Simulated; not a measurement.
## V_F in BaSnF6 (R-3), charge +1

How does the lattice of BaSnF6 (R-3) respond to V_F at charge +1, and which states lie at the filling edge? The model is a cell of 64 host atoms with 1 F taken out.

Program: an electronic-structure code. Level of theory: plane-wave PAW DFT, PBEsol and LDA; relaxation and single points of a defect supercell at fixed charge in a uniform background. Results are calculated unless marked as measured.

Report form: the programs' logs are mostly left out.

### Step 1. Set-up

The cell holds 63 atoms: 8 Ba, 8 Sn and 47 F. Cell: a = 9.874 Å, b = 9.874 Å, c = 9.874 Å, α = 97.5°, β = 97.5°, γ = 97.5°. It derives from BaSnF6 (space group R-3). Nearest the centre at fractional (0.629, 0.585, 0.284): Sn50 at 1.98 Å, F51 at 2.69 Å, F55 at 2.69 Å, Ba56 at 2.79 Å, F38 at 2.79 Å, F21 at 2.79 Å, F7 at 2.82 Å, Ba49 at 2.90 Å. The cell carries charge +1.

Known beforehand: the electronic dielectric constant, (2.44, 2.44, 2.55), and the static one, (10.54, 10.54, 10.08), from a response run on this crystal (DFPT, PBEsol) at that run's own cell.

The cell's shortest repeat is 9.9 Å.

### Step 2. Relaxing the atoms, PBEsol

Each atom starts 0.05 Å or so off its site in a random direction. Forces are taken at one point at (¼, ¼, ¼). The cell holds 1 electron fewer than the neutral one, with a uniform background that keeps it neutral on the whole.

qp1.relax/input.yaml reads:

```yaml
crystal:
  lattice:
    - [7.42103056, 4.28453396, 4.90544126]
    - [-7.42103056, 4.28453396, 4.90544126]
    - [0.0, -8.56906801, 4.90544117]
  atoms:
    - { symbol: Ba, position: [0.0, 0.0, 0.0] }
    - { symbol: Sn, position: [0.25, 0.25, 0.25] }
    - { symbol: F, position: [0.12931009, 0.08510927, 0.28427489] }
    - { symbol: F, position: [0.28427489, 0.12931009, 0.08510927] }
    - { symbol: F, position: [0.41489073, 0.21572511, 0.37068991] }
    - { symbol: F, position: [0.21572511, 0.37068991, 0.41489073] }
    - { symbol: F, position: [0.37068991, 0.41489073, 0.21572511] }
    - { symbol: F, position: [0.08510927, 0.28427489, 0.12931009] }
    - { symbol: Ba, position: [0.0, 0.0, 0.5] }
    - { symbol: Sn, position: [0.25, 0.25, 0.75] }
    - { symbol: F, position: [0.12931009, 0.08510927, 0.78427489] }
    - { symbol: F, position: [0.28427489, 0.12931009, 0.58510927] }
    - { symbol: F, position: [0.41489073, 0.21572511, 0.87068991] }
    - { symbol: F, position: [0.21572511, 0.37068991, 0.91489073] }
    - { symbol: F, position: [0.37068991, 0.41489073, 0.71572511] }
    - { symbol: F, position: [0.08510927, 0.28427489, 0.62931009] }
    - { symbol: Ba, position: [0.0, 0.5, 0.0] }
    - { symbol: Sn, position: [0.25, 0.75, 0.25] }
    - { symbol: F, position: [0.12931009, 0.58510927, 0.28427489] }
    - { symbol: F, position: [0.28427489, 0.62931009, 0.08510927] }
    - { symbol: F, position: [0.41489073, 0.71572511, 0.37068991] }
    - { symbol: F, position: [0.21572511, 0.87068991, 0.41489073] }
    - { symbol: F, position: [0.37068991, 0.91489073, 0.21572511] }
    - { symbol: F, position: [0.08510927, 0.78427489, 0.12931009] }
    - { symbol: Ba, position: [0.0, 0.5, 0.5] }
    - { symbol: Sn, position: [0.25, 0.75, 0.75] }
    - { symbol: F, position: [0.12931009, 0.58510927, 0.78427489] }
    - { symbol: F, position: [0.28427489, 0.62931009, 0.58510927] }
    - { symbol: F, position: [0.41489073, 0.71572511, 0.87068991] }
    - { symbol: F, position: [0.21572511, 0.87068991, 0.91489073] }
    - { symbol: F, position: [0.37068991, 0.91489073, 0.71572511] }
    - { symbol: F, position: [0.08510927, 0.78427489, 0.62931009] }
    - { symbol: Ba, position: [0.5, 0.0, 0.0] }
    - { symbol: Sn, position: [0.75, 0.25, 0.25] }
    - { symbol: F, position: [0.62931009, 0.08510927, 0.28427489] }
    - { symbol: F, position: [0.78427489, 0.12931009, 0.08510927] }
    - { symbol: F, position: [0.91489073, 0.21572511, 0.37068991] }
    - { symbol: F, position: [0.71572511, 0.37068991, 0.41489073] }
    - { symbol: F, position: [0.87068991, 0.41489073, 0.21572511] }
    - { symbol: F, position: [0.58510927, 0.28427489, 0.12931009] }
    - { symbol: Ba, position: [0.5, 0.0, 0.5] }
    - { symbol: Sn, position: [0.75, 0.25, 0.75] }
    - { symbol: F, position: [0.62931009, 0.08510927, 0.78427489] }
    - { symbol: F, position: [0.78427489, 0.12931009, 0.58510927] }
    - { symbol: F, position: [0.91489073, 0.21572511, 0.87068991] }
    - { symbol: F, position: [0.71572511, 0.37068991, 0.91489073] }
    - { symbol: F, position: [0.87068991, 0.41489073, 0.71572511] }
    - { symbol: F, position: [0.58510927, 0.28427489, 0.62931009] }
    - { symbol: Ba, position: [0.5, 0.5, 0.0] }
    - { symbol: Sn, position: [0.75, 0.75, 0.25] }
    - { symbol: F, position: [0.78427489, 0.62931009, 0.08510927] }
    - { symbol: F, position: [0.91489073, 0.71572511, 0.37068991] }
    - { symbol: F, position: [0.71572511, 0.87068991, 0.41489073] }
    - { symbol: F, position: [0.87068991, 0.91489073, 0.21572511] }
    - { symbol: F, position: [0.58510927, 0.78427489, 0.12931009] }
    - { symbol: Ba, position: [0.5, 0.5, 0.5] }
    - { symbol: Sn, position: [0.75, 0.75, 0.75] }
    - { symbol: F, position: [0.62931009, 0.58510927, 0.78427489] }
    - { symbol: F, position: [0.78427489, 0.62931009, 0.58510927] }
    - { symbol: F, position: [0.91489073, 0.71572511, 0.87068991] }
    - { symbol: F, position: [0.71572511, 0.87068991, 0.91489073] }
    - { symbol: F, position: [0.87068991, 0.91489073, 0.71572511] }
    - { symbol: F, position: [0.58510927, 0.78427489, 0.62931009] }
  host:
    repeats: [2, 2, 2]
    atoms:
      - { symbol: Ba, position: [0.0, 0.0, 0.0] }
      - { symbol: Sn, position: [0.5, 0.5, 0.5] }
      # ... 6 more atoms of the perfect host
total_charge: 1
basis:
  ecutwfc: 420
  xc_grid: 2
hamiltonian:
  xc: pbesol
kpoints:
  mp_grid: { grid: [1, 1, 1], shift: [0.25, 0.25, 0.25] }
scf:
  occupations: { method: fixed }
  max_iter: 100
output:
  forces: true
  charged_corrections:
    epsilon: [2.44, 2.44, 2.55]
    static_epsilon: [10.54, 10.54, 10.08]
    defect_position: [0.62931, 0.585109, 0.284275]
relax:
  f_tol: 0.02
  max_steps: 80
  random_displacement: { amplitude: 0.05, seed: 8390 }
checkpoint:
  write: "../qp1.relax.run"
  compress: false
  write_wavefunctions: true
  write_every: 100000
```

Command:

```bash
> dft run input.yaml --threads 4 --pin off --max-ram 7536MiB --backend cpu --events-out ev --progress --plain --runs-dir out
```

Run time: 91 s. Hardware: 4 threads of Arm Neoverse V2, shared host; peak memory 2 GiB.

Relaxation path:

```csv
step,energy less that of the first step (eV),largest force component (eV/Å)
1,0.0000,3.1082
2,-1.3166,1.0353
3,-1.7499,0.2708
4,-1.7598,0.1963
5,-1.7942,0.0255
6,-1.7950,0.0158
```

The atoms that moved most (Å, from the sites as typed, ahead of the random displacement, the mean shift of all atoms taken out):

```csv
atom,dx,dy,dz,length
F51,-0.009,-0.296,-0.094,0.310
F55,0.101,-0.270,-0.083,0.300
F38,-0.215,0.196,-0.055,0.296
Sn50,-0.060,0.230,0.110,0.261
F54,-0.077,0.152,0.105,0.200
F61,0.034,-0.173,-0.016,0.177
Ba56,-0.022,-0.143,0.020,0.146
Ba49,-0.023,0.040,-0.135,0.142
```

The largest force component ends at 0.0158 eV/Å, within the tolerance of 0.02 eV/Å. The energy fell by 1.80 eV, counted from the randomly displaced start.

The atoms nearest to the centre after the run:

```csv
atom,distance (Å)
Sn50,2.236
F51,2.407
F55,2.432
F38,2.490
F21,2.675
F7,2.734
F53,2.826
F52,2.849
```

### Step 3. Single point on the relaxed structure

Defect states can disperse in a cell of this size, so the energy is taken again at a 2×2×2 shifted mesh, on the relaxed structure. This run also reports how far each state near the gap is spread.

The sampling is now a 2×2×2 shifted mesh.

qp1.point/input.yaml reads:

```yaml
crystal:
  checkpoint: "../qp1.relax.run"
  host: checkpoint
total_charge: 1
basis:
  ecutwfc: 420
  xc_grid: 2
hamiltonian:
  xc: pbesol
kpoints:
  mp_grid: { grid: [2, 2, 2], shift: [0.5, 0.5, 0.5] }
scf:
  occupations: { method: fermi_dirac, width: 0.01 }
  max_iter: 100
output:
  forces: true
  eigenvalues: true
  charged_corrections:
    epsilon: [2.44, 2.44, 2.55]
    static_epsilon: [10.54, 10.54, 10.08]
    defect_position: [0.62931, 0.585109, 0.284275]
  eigenstates: { localisation: true }
  populations: true
  band_densities: [{ bands: [v1, v1] }, { bands: [c1, c1] }]
  write_density: true
  write_potential: true
  volumetric_format: npy
  elf: true
checkpoint:
  read: "../qp1.relax.run"
  write: "../qp1.point.run"
  compress: false
  write_wavefunctions: false
  write_every: 100000
```

Run time: 1.7 min. Hardware: 4 threads; peak memory 5 GiB.

Under PBEsol at a 2×2×2 shifted mesh the largest force component on this structure is 0.02 eV/Å.

States next to the filling edge at the first k-point, on the run's own zero (eigenstates.tsv). The participation number counts the atoms that a state is spread over, of 63; bands count from 0.

```csv
spin,band,energy (eV),occupation,participation,largest share on,share
both,254,3.125,2.00,20.7,F19,0.09
both,255,3.136,2.00,20.5,F36,0.10
both,256,3.167,2.00,24.4,F7,0.10
both,257,3.193,2.00,25.6,F31,0.08
both,258,3.216,2.00,24.4,F19,0.08
both,259,3.272,2.00,24.8,F40,0.08
both,260,7.922,0.00,5.6,Sn50,0.34
both,261,9.108,0.00,39.7,Sn10,0.08
both,262,9.416,0.00,21.6,Sn57,0.14
both,263,9.462,0.00,26.3,Sn34,0.10
both,264,9.505,0.00,14.9,Sn10,0.19
```

Under PBEsol at the first k-point of a 2×2×2 shifted mesh, the highest filled state is spread over 25 of 63 atoms, and the lowest empty one, 4.65 eV above it, is spread over 6 of 63 atoms.

Löwdin populations of the atoms near the centre, and their excess over far atoms of the same element, which can also hold differences between inequivalent host sites (the log counts sites from 0):

```csv
atom,distance from the centre (Å),electrons,excess
Sn50,2.24,12.018,-0.034
F51,2.41,7.520,-0.046
F55,2.43,7.516,-0.050
F38,2.49,7.576,0.009
F21,2.68,7.572,0.006
F7,2.73,7.570,0.004
F53,2.83,7.530,-0.036
F52,2.85,7.530,-0.036
```

Smooth density of the highest filled band in the ab plane at fractional z = 0.284, through the centre, with atoms of Sn and F within 0.45 Å of it.

Ten steps, logarithmic in the rise over the least value, from '0' (0.00 Å⁻³) to '9' (0.16 Å⁻³), each cell a mean:
```
0001110001100000001000000000
0000000001100000000000000000
0000000000011000000000000000
0000000000000000000000000000
0000000000000000000000000000
0000000000001000000000000000
0000000000011100000000000000
0012200000011000000000000000
0246410000000000000000000000
0268742000000000000000000000
0126852000000000000000000000
0013421012220000000000012100
0000000024430100000000134200
0000000024433210001100233121
0000000011133200001110110231
0000000000121000000100001110
0000000000000000100000000011
1000000000012110000000001332
1001100000023210000000003443
0134300000022100221000002332
0368532100001002573320000110
1489974100000014898731000000
1246973100000013568631000000
0003432000000000024310000000
```
Columns run along a (9.9 Å), rows up along b (9.9 Å). Atoms in or near the plane, at fractional coordinates: Sn at (0.25, 0.25), F at (0.13, 0.09), Sn at (0.25, 0.75), F at (0.13, 0.58), Sn at (0.75, 0.25), F at (0.63, 0.09), Sn at (0.76, 0.77).

Smooth density of the lowest empty band in the ab plane at fractional z = 0.284, through the centre, with atoms of Sn and F within 0.45 Å of it.

Ten even steps from '0' (0.00 Å⁻³) to '9' (0.19 Å⁻³), each cell a mean:
```
0000000000000000000000000000
0000000000000000000000000000
0000000000000000000012200000
0000000000000000000135531000
0000000000000000001343562000
0000000000000000013640341000
0000000000000000015997520000
0000000000000000024897400000
0000000000000000012443100000
0000000000000000001111000000
0000000000000000000000000000
0000000000000000000000000000
0000000000000000000000000000
0000000000000000000000000000
0000000000000000000000000000
0000000000000000000000000000
0000000000000000000000000000
0000000000000000000000000000
0000000000000000000000000000
0000000000000000000000000000
0000000000000000000000000000
0000000000000000000000000000
0000000000000000000000000000
0000000000000000000000000000
```
Columns run along a (9.9 Å), rows up along b (9.9 Å). Atoms in or near the plane, at fractional coordinates: Sn at (0.25, 0.25), F at (0.13, 0.09), Sn at (0.25, 0.75), F at (0.13, 0.58), Sn at (0.75, 0.25), F at (0.63, 0.09), Sn at (0.76, 0.77).

ELF in the ab plane at fractional z = 0.284, through the centre, with atoms of Sn and F within 0.45 Å of it. It is the smooth field of the valence electrons, not physical close to the nuclei.

Values, 13 rows by 16 columns, each cell a mean:
```
0.03 0.09 0.09 0.03 0.08 0.54 0.72 0.38 0.03 0.11 0.11 0.04 0.08 0.52 0.74 0.44
0.01 0.01 0.05 0.10 0.13 0.40 0.55 0.27 0.02 0.01 0.07 0.14 0.15 0.26 0.37 0.17
0.02 0.03 0.10 0.15 0.11 0.17 0.14 0.10 0.02 0.04 0.10 0.16 0.09 0.17 0.19 0.14
0.04 0.07 0.16 0.13 0.09 0.21 0.54 0.50 0.07 0.04 0.11 0.22 0.16 0.27 0.62 0.48
0.14 0.62 0.65 0.38 0.14 0.22 0.53 0.42 0.06 0.01 0.05 0.11 0.11 0.26 0.48 0.23
0.35 0.77 0.69 0.62 0.08 0.03 0.06 0.04 0.01 0.00 0.00 0.01 0.01 0.03 0.04 0.02
0.08 0.44 0.47 0.17 0.04 0.38 0.60 0.40 0.06 0.01 0.04 0.04 0.04 0.32 0.51 0.22
0.03 0.01 0.03 0.05 0.11 0.55 0.76 0.53 0.06 0.03 0.17 0.20 0.10 0.50 0.72 0.42
0.01 0.02 0.07 0.15 0.15 0.21 0.25 0.10 0.01 0.03 0.14 0.18 0.15 0.20 0.22 0.08
0.02 0.03 0.12 0.13 0.04 0.17 0.30 0.30 0.04 0.03 0.13 0.13 0.06 0.18 0.31 0.23
0.05 0.35 0.44 0.23 0.15 0.22 0.55 0.41 0.06 0.31 0.41 0.23 0.16 0.24 0.50 0.28
0.31 0.77 0.66 0.62 0.11 0.07 0.16 0.06 0.28 0.76 0.67 0.61 0.10 0.07 0.10 0.03
0.18 0.68 0.74 0.44 0.04 0.10 0.18 0.06 0.21 0.70 0.75 0.45 0.04 0.17 0.32 0.12
```
Columns run along a (9.9 Å), rows up along b (9.9 Å). Atoms in or near the plane, at fractional coordinates: Sn at (0.25, 0.25), F at (0.13, 0.09), Sn at (0.25, 0.75), F at (0.13, 0.58), Sn at (0.75, 0.25), F at (0.63, 0.09), Sn at (0.76, 0.77).

### Step 4. Single point, LDA

LDA on the same structure is run to see how far the result rests on the functional, though not on the errors that semilocal functionals share; the sampling changes too, to one point at (¼, ¼, ¼), so differences hold both changes.

The sampling is now one point at (¼, ¼, ¼).

qp1.lda/input.yaml reads:

```yaml
crystal:
  checkpoint: "../qp1.relax.run"
  host: checkpoint
total_charge: 1
basis:
  ecutwfc: 420
  xc_grid: 2
hamiltonian:
  xc: lda
kpoints:
  mp_grid: { grid: [1, 1, 1], shift: [0.25, 0.25, 0.25] }
scf:
  occupations: { method: fermi_dirac, width: 0.01 }
  max_iter: 100
output:
  forces: true
  eigenvalues: true
  charged_corrections:
    epsilon: [2.44, 2.44, 2.55]
    static_epsilon: [10.54, 10.54, 10.08]
    defect_position: [0.62931, 0.585109, 0.284275]
checkpoint:
  write: "../qp1.lda.run"
  compress: false
  write_wavefunctions: false
  write_every: 100000
```

Run time: 21 s. Hardware: 4 threads; peak memory 1.7 GiB.

Under LDA at one point at (¼, ¼, ¼) the largest force component on this structure is 0.17 eV/Å, so it isn't at rest in these settings. Filled and empty levels lie 4.52 eV apart, against 4.65 eV under PBEsol at the same k-points.

### Step 5. What came out

```yaml
charge: +1
total_moment: none, the run has no spin polarisation
energy_gained_in_the_first_finished_relaxation_of_this_state_as_set_up: 1.80 eV, from the randomly displaced start
largest_displacement_from_the_ideal_sites_pbesol: 0.31 Å
atoms_nearest_to_the_centre_pbesol: Sn 2.24, F 2.41, F 2.43, F 2.49, F 2.68, F 2.73 Å
highest_filled_state_at_the_first_k_point: spread over 25 of 63 atoms
lowest_empty_state_at_the_first_k_point: 4.65 eV above it, spread over 6 of 63 atoms
```

What this shows: At charge +1 the cell relaxes by 1.80 eV from its start (a figure that depends in part on that start) in its first finished relaxation; after the last one (PBEsol) atoms stand up to 0.31 Å from the ideal sites; at the first k-point the highest filled state is spread over 25 of 63 atoms and the lowest empty one lies 4.65 eV above it. The energy fell by 1.795 eV from the randomly displaced start; against the sites as typed, F51 ends farthest off, by 0.31 Å, once the mean shift is taken out. Keep in mind: PBEsol makes the gap too small and tends to spread out bound carriers; spin–orbit coupling, which can matter with heavy atoms, is left out.

[Logs are printed without paths, hosts, clocks, repeated set-up lines and the standing remarks that a program may print on its own settings, such as how far it seeks lower states.]

[Hosts, paths, dates, database ids (printed as entryN), source tags and the programs' standing remarks are cut or masked in the printed files.]

[A defect's name tells the site on which it was built; relaxed atoms can leave that site.]

[For some hosts the program warned that the k-mesh of the response run may be too coarse for force constants and the static dielectric constant; such warnings are not shown here.]
